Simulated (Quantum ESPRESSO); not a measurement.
# NaCl (Fm-3m): a volume series of phonon spectra, part 3 of 8

Which modes of NaCl drive its thermal expansion?

Measurements to reproduce:
- volume expansion coefficient 121.2 1e-6/K near room temperature (given in “Descriptors for thermal expansion in solids”, 2017, arXiv:1701.03966)
- volume expansion coefficient 119.1 1e-6/K and heat capacity C_P per formula unit 50.54 J/mol/K near room temperature (given in “High-Throughput Prediction of Finite-Temperature Properties using the Quasi-Harmonic Approximation”, 2016, arXiv:1603.06924)

Quantum ESPRESSO 7.5; DFT PBEsol, scalar-relativistic, plane waves, PseudoDojo norm-conserving pseudopotentials.

So far. Step 2 (Probe on a coarse mesh): The start is under -0.21 GPa at this level and looks like an insulator or semiconductor on this mesh. Step 3 (Relaxation): After the last step pw.x solved the final cell once more on a basis chosen for it, which moves the energy without moving the atoms.

The database entry behind the starting cell differs from later determinations by our own check (an axis about 0.4 % short against later determinations), so it need not match the best structure at ambient conditions.

**4. Ground state at this cell**

A tight ground state at this cell gives the energy of this member; its pressure is the stress at this cutoff, which can carry an offset from the finite basis.

File scf.in:

```
 &control
    calculation='scf',
    prefix='x',
    outdir='./tmp',
    pseudo_dir='./pseudo',
    tprnfor=.true.,
    tstress=.true.,
 /
 &system
    ibrav=0,
    nat=2,
    ntyp=2,
    ecutwfc=88.0,
    occupations='fixed',
    nbnd=10,
 /
 &electrons
    conv_thr=1.0d-12,
    mixing_beta=0.7,
    electron_maxstep=100,
 /
ATOMIC_SPECIES
 Na     22.9898  Na.upf
 Cl     35.4500  Cl.upf
CELL_PARAMETERS angstrom
     0.000000000    2.801838882    2.801838882
     2.801838882    0.000000000    2.801838882
     2.801838882    2.801838882    0.000000000
ATOMIC_POSITIONS crystal
 Na     0.000000000   0.000000000   0.000000000
 Cl     0.500000000   0.500000000   0.500000000
K_POINTS automatic
 8 8 8 0 0 0
```

Command:

```bash
> OMP_NUM_THREADS=1 mpirun -n 8 pw.x -nk 8 -in scf.in > scf.out
```

Output:

```text
[banner, memory and clock lines left out]
Program PWSCF v.7.5

     Message from routine setup:
     using ibrav=0 with symmetry is DISCOURAGED, use correct ibrav instead

     G-vector sticks info

     bravais-lattice index     =            0
     lattice parameter (alat)  =       7.4878  a.u.
     unit-cell volume          =     296.8630 (a.u.)^3
     number of atoms/cell      =            2
     number of atomic types    =            2
     number of electrons       =        16.00
     number of Kohn-Sham states=           10
     kinetic-energy cutoff     =      88.0000  Ry
     charge density cutoff     =     352.0000  Ry
     scf convergence threshold =      1.0E-12
     mixing beta               =       0.7000
     number of iterations used =            8  plain     mixing
     Exchange-correlation= PBESOL
                           (   1   4  10   8   0   0   0)

     celldm(1)=   7.487848  celldm(2)=   0.000000  celldm(3)=   0.000000
     celldm(4)=   0.000000  celldm(5)=   0.000000  celldm(6)=   0.000000

     crystal axes: (cart. coord. in units of alat)
               a(1) = (   0.000000   0.707107   0.707107 )
               a(2) = (   0.707107   0.000000   0.707107 )
               a(3) = (   0.707107   0.707107   0.000000 )

     reciprocal axes: (cart. coord. in units 2 pi/alat)
               b(1) = ( -0.707107  0.707107  0.707107 )
               b(2) = (  0.707107 -0.707107  0.707107 )
               b(3) = (  0.707107  0.707107 -0.707107 )

     PseudoPot. # 1 for Na read from file:
     ./pseudo/Na.upf
     Pseudo is Norm-conserving, Zval =  9.0
     Using radial grid of 2016 points,  4 beta functions with:
                l(1) =   0
                l(2) =   0
                l(3) =   1
                l(4) =   1

     PseudoPot. # 2 for Cl read from file:
     ./pseudo/Cl.upf
     Pseudo is Norm-conserving + core correction, Zval =  7.0
     Using radial grid of 1028 points,  6 beta functions with:
                l(1) =   0
                l(2) =   0
                l(3) =   1
                l(4) =   1
                l(5) =   2
                l(6) =   2

     atomic species   valence    mass     pseudopotential
     Na                9.00    22.98980     Na( 1.00)
     Cl                7.00    35.45000     Cl( 1.00)

     48 Sym. Ops., with inversion, found

   Cartesian axes

     site n.     atom                  positions (alat units)
         1        Na     tau(   1) = (   0.0000000   0.0000000   0.0000000  )
         2        Cl     tau(   2) = (   0.7071068   0.7071068   0.7071068  )

     number of k points=    29
                       cart. coord. in units 2pi/alat
        k(    1) = (   0.0000000   0.0000000   0.0000000), wk =   0.0039062
        k(    2) = (   0.0883883   0.0883883  -0.0883883), wk =   0.0312500
        k(    3) = (   0.1767767   0.1767767  -0.1767767), wk =   0.0312500
        k(    4) = (   0.2651650   0.2651650  -0.2651650), wk =   0.0312500
        k(    5) = (  -0.3535534  -0.3535534   0.3535534), wk =   0.0156250
        k(    6) = (   0.1767767   0.0000000   0.0000000), wk =   0.0234375
        k(    7) = (   0.2651650   0.0883883  -0.0883883), wk =   0.0937500
        k(    8) = (   0.3535534   0.1767767  -0.1767767), wk =   0.0937500
        k(    9) = (  -0.2651650  -0.4419417   0.4419417), wk =   0.0937500
        k(   10) = (  -0.1767767  -0.3535534   0.3535534), wk =   0.0937500
        k(   11) = (  -0.0883883  -0.2651650   0.2651650), wk =   0.0937500
        k(   12) = (   0.0000000  -0.1767767   0.1767767), wk =   0.0468750
        k(   13) = (   0.3535534   0.0000000   0.0000000), wk =   0.0234375
        k(   14) = (   0.4419417   0.0883883  -0.0883883), wk =   0.0937500
        k(   15) = (  -0.1767767  -0.5303301   0.5303301), wk =   0.0937500
        k(   16) = (  -0.0883883  -0.4419417   0.4419417), wk =   0.0937500
[...]
k(   22) = (   0.3535534   0.1767767   0.0000000), wk =   0.0937500
        k(   23) = (  -0.2651650  -0.4419417   0.6187184), wk =   0.1875000
        k(   24) = (  -0.1767767  -0.3535534   0.5303301), wk =   0.0937500
        k(   25) = (  -0.1767767  -0.5303301   0.7071068), wk =   0.0937500
        k(   26) = (  -0.0883883  -0.4419417   0.6187184), wk =   0.1875000
        k(   27) = (   0.0000000  -0.3535534   0.5303301), wk =   0.0937500
        k(   28) = (  -0.7071068   0.1767767  -0.0000000), wk =   0.0468750
        k(   29) = (  -0.7071068   0.3535534   0.0000000), wk =   0.0234375

     Dense  grid:    33079 G-vectors     FFT dimensions: (  45,  45,  45)

     Initial potential from superposition of free atoms

     starting charge      15.9936, renormalised to      16.0000
     Starting wfcs are    9 randomized atomic wfcs +    1 random wfcs

     per-process dynamical memory:    25.0 Mb

     Self-consistent Calculation

     iteration #  1     ecut=    88.00 Ry     beta= 0.70
     Davidson diagonalization with overlap
     ethr =  1.00E-02,  avg # of iterations =  4.9

     Threshold (ethr) on eigenvalues was too large:
     Diagonalizing with lowered threshold

     Davidson diagonalization with overlap
     ethr =  2.64E-04,  avg # of iterations =  2.3

     total energy              =    -124.23458484 Ry
     estimated scf accuracy    <       0.04068608 Ry

     iteration #  2     ecut=    88.00 Ry     beta= 0.70
     Davidson diagonalization with overlap
     ethr =  2.54E-04,  avg # of iterations =  2.3

     total energy              =    -124.24507128 Ry
     estimated scf accuracy    <       0.00839382 Ry

     iteration #  3     ecut=    88.00 Ry     beta= 0.70
     Davidson diagonalization with overlap
     ethr =  5.25E-05,  avg # of iterations =  2.9

     total energy              =    -124.24675474 Ry
     estimated scf accuracy    <       0.00018188 Ry

     iteration #  4     ecut=    88.00 Ry     beta= 0.70
     Davidson diagonalization with overlap
     ethr =  1.14E-06,  avg # of iterations =  5.0

     total energy              =    -124.24677464 Ry
     estimated scf accuracy    <       0.00000637 Ry

     iteration #  5     ecut=    88.00 Ry     beta= 0.70
     Davidson diagonalization with overlap
     ethr =  3.98E-08,  avg # of iterations =  2.0

     total energy              =    -124.24677573 Ry
     estimated scf accuracy    <       0.00000046 Ry

     iteration #  6     ecut=    88.00 Ry     beta= 0.70
     Davidson diagonalization with overlap
     ethr =  2.88E-09,  avg # of iterations =  2.0

     total energy              =    -124.24677592 Ry
     estimated scf accuracy    <       0.00000009 Ry

     iteration #  7     ecut=    88.00 Ry     beta= 0.70
     Davidson diagonalization with overlap
     ethr =  5.35E-10,  avg # of iterations =  1.7

     total energy              =    -124.24677592 Ry
     estimated scf accuracy    <          9.6E-09 Ry

     iteration #  8     ecut=    88.00 Ry     beta= 0.70
     Davidson diagonalization with overlap
     ethr =  6.02E-11,  avg # of iterations =  2.0

     total energy              =    -124.24677593 Ry
     estimated scf accuracy    <          1.1E-09 Ry

     iteration #  9     ecut=    88.00 Ry     beta= 0.70
     Davidson diagonalization with overlap
     ethr =  6.66E-12,  avg # of iterations =  2.0

     total energy              =    -124.24677593 Ry
     estimated scf accuracy    <          1.3E-10 Ry

     iteration # 10     ecut=    88.00 Ry     beta= 0.70
     Davidson diagonalization with overlap
     ethr =  8.26E-13,  avg # of iterations =  2.1

     total energy              =    -124.24677593 Ry
     estimated scf accuracy    <          1.5E-12 Ry

     iteration # 11     ecut=    88.00 Ry     beta= 0.70
     Davidson diagonalization with overlap
     ethr =  1.00E-13,  avg # of iterations =  1.5

     End of self-consistent calculation

          k = 0.0000 0.0000 0.0000 (  4111 PWs)   bands (ev):

   -47.4286 -19.5189 -19.5189 -19.5189 -11.5339   1.1506   1.1506   1.1506
     6.1586  12.0825

          k = 0.0884 0.0884-0.0884 (  4147 PWs)   bands (ev):

   -47.4285 -19.5238 -19.5192 -19.5192 -11.4835   0.7589   1.1074   1.1074
     6.6701  11.5409

          k = 0.1768 0.1768-0.1768 (  4140 PWs)   bands (ev):

   -47.4282 -19.5355 -19.5200 -19.5200 -11.3583  -0.0075   1.0068   1.0068
     7.6447  11.0151

          k = 0.2652 0.2652-0.2652 (  4170 PWs)   bands (ev):

   -47.4278 -19.5472 -19.5209 -19.5209 -11.2276  -0.6379   0.9107   0.9107
     8.1750  11.3590

          k =-0.3536-0.3536 0.3536 (  4140 PWs)   bands (ev):

   -47.4277 -19.5520 -19.5212 -19.5212 -11.1716  -0.8749   0.8721   0.8721
     8.2473  11.8076

          k = 0.1768 0.0000 0.0000 (  4124 PWs)   bands (ev):

   -47.4284 -19.5235 -19.5202 -19.5202 -11.4681   0.7348   1.0475   1.0475
     6.8389  11.2450

          k = 0.2652 0.0884-0.0884 (  4135 PWs)   bands (ev):

   -47.4282 -19.5319 -19.5214 -19.5208 -11.3711   0.1772   0.9374   0.9469
     7.6887  10.6894

          k = 0.3536 0.1768-0.1768 (  4146 PWs)   bands (ev):

   -47.4279 -19.5426 -19.5223 -19.5220 -11.2450  -0.4250   0.7996   0.8437
     8.4466  10.7899

          k =-0.2652-0.4419 0.4419 (  4146 PWs)   bands (ev):

   -47.4277 -19.5491 -19.5235 -19.5222 -11.1647  -0.7532   0.6748   0.8171
     8.6442  11.2533

          k =-0.1768-0.3536 0.3536 (  4137 PWs)   bands (ev):

   -47.4277 -19.5477 -19.5242 -19.5212 -11.1818  -0.6803   0.6438   0.8710
     8.6456  11.3154

          k =-0.0884-0.2652 0.2652 (  4133 PWs)   bands (ev):

   -47.4280 -19.5395 -19.5236 -19.5199 -11.2851  -0.2425   0.7340   0.9777
     8.2844  10.7929

          k = 0.0000-0.1768 0.1768 (  4127 PWs)   bands (ev):

   -47.4283 -19.5295 -19.5216 -19.5191 -11.4094   0.3513   0.9267   1.0774
     7.3546  11.0201

          k = 0.3536 0.0000 0.0000 (  4088 PWs)   bands (ev):

   -47.4280 -19.5328 -19.5234 -19.5234 -11.3162   0.0243   0.8159   0.8159
     8.1806  10.0600

          k = 0.4419 0.0884-0.0884 (  4126 PWs)   bands (ev):

   -47.4277 -19.5386 -19.5252 -19.5247 -11.2238  -0.3119   0.6297   0.7157
     8.8271   9.8365

          k =-0.1768-0.5303 0.5303 (  4143 PWs)   bands (ev):

   -47.4276 -19.5429 -19.5283 -19.5246 -11.1474  -0.5055   0.3400   0.6901
     9.1935  10.3392

          k =-0.0884-0.4419 0.4419 (  4137 PWs)   bands (ev):

   -47.4275 -19.5433 -19.5308 -19.5231 -11.1340  -0.4792   0.1484   0.7519
     9.4652  10.6053

          k = 0.0000-0.3536 0.3536 (  4147 PWs)   bands (ev):

[...]
k = 0.5303-0.0000 0.0000 (  4112 PWs)   bands (ev):

[...]
k =-0.0884-0.6187 0.6187 (  4135 PWs)   bands (ev):

[...]
k = 0.0000-0.5303 0.5303 (  4149 PWs)   bands (ev):

[...]
k =-0.7071 0.0000 0.0000 (  4136 PWs)   bands (ev):

[...]
k = 0.3536 0.1768 0.0000 (  4140 PWs)   bands (ev):

   -47.4279 -19.5372 -19.5250 -19.5214 -11.2764  -0.1636   0.6575   0.8847
     8.5298  10.3178

          k =-0.2652-0.4419 0.6187 (  4138 PWs)   bands (ev):

   -47.4277 -19.5429 -19.5274 -19.5228 -11.1789  -0.4674   0.4242   0.7719
     9.2126  10.6164

          k =-0.1768-0.3536 0.5303 (  4136 PWs)   bands (ev):

   -47.4276 -19.5454 -19.5279 -19.5237 -11.1376  -0.5899   0.3416   0.7160
     9.3282  10.6458

          k =-0.1768-0.5303 0.7071 (  4134 PWs)   bands (ev):

   -47.4276 -19.5401 -19.5285 -19.5261 -11.1571  -0.4262   0.4145   0.5913
     9.2786   9.7204

          k =-0.0884-0.4419 0.6187 (  4147 PWs)   bands (ev):

   -47.4274 -19.5394 -19.5323 -19.5268 -11.1159  -0.3551   0.0891   0.5347
     9.6404  10.2063

          k = 0.0000-0.3536 0.5303 (  4146 PWs)   bands (ev):

   -47.4275 -19.5399 -19.5330 -19.5250 -11.1251  -0.3146   0.0102   0.6275
    10.0555  10.3171

          k =-0.7071 0.1768-0.0000 (  4140 PWs)   bands (ev):

   -47.4274 -19.5395 -19.5299 -19.5291 -11.1121  -0.4677   0.3202   0.4383
     9.1486   9.5030

          k =-0.7071 0.3536 0.0000 (  4156 PWs)   bands (ev):

   -47.4274 -19.5347 -19.5347 -19.5303 -11.1028  -0.1055  -0.1055   0.3571
     9.9460  10.6993

     highest occupied, lowest unoccupied level (ev):     1.1506    6.1586

!    total energy              =    -124.24677593 Ry
     estimated scf accuracy    <          7.4E-14 Ry

     The total energy is the sum of the following terms:
     one-electron contribution =     -73.53805106 Ry
     hartree contribution      =      41.02760510 Ry
     xc contribution           =     -22.48431506 Ry
     ewald contribution        =     -69.25201492 Ry

     convergence has been achieved in  11 iterations

     Forces acting on atoms (cartesian axes, Ry/au):

     atom    1 type  1   force =     0.00000000   -0.00000000    0.00000000
     atom    2 type  2   force =     0.00000000   -0.00000000    0.00000000

     Total force =     0.000000     Total SCF correction =     0.000000

     Computing stress (Cartesian axis) and pressure

          total   stress  (Ry/bohr**3)                   (kbar)     P=        0.01
   0.00000007  -0.00000000   0.00000000            0.01       -0.00        0.00
  -0.00000000   0.00000007   0.00000000           -0.00        0.01        0.00
   0.00000000   0.00000000   0.00000007            0.00        0.00        0.01

     XML data file, charge density, pseudopotentials, collected wavefunctions
```

Wall time 4.1 s (8 MPI ranks of Arm Neoverse V2, shared host).

On a basis chosen for the relaxed cell the pressure is 0.001 GPa, small enough for phonons.

(Part 3 of 8 ends here.)

[Logs are printed without paths, hosts, clocks, repeated set-up lines and the standing remarks that a program may print on its own settings, such as how far it seeks lower states.]

[Hosts, paths, dates, database ids (printed as entryN), source tags and the programs' standing remarks are cut or masked in the printed files.]

[A step with changed settings may run another functional than the one named; its input shows which.]

[Of the runs on displaced cells, only some may be shown.]
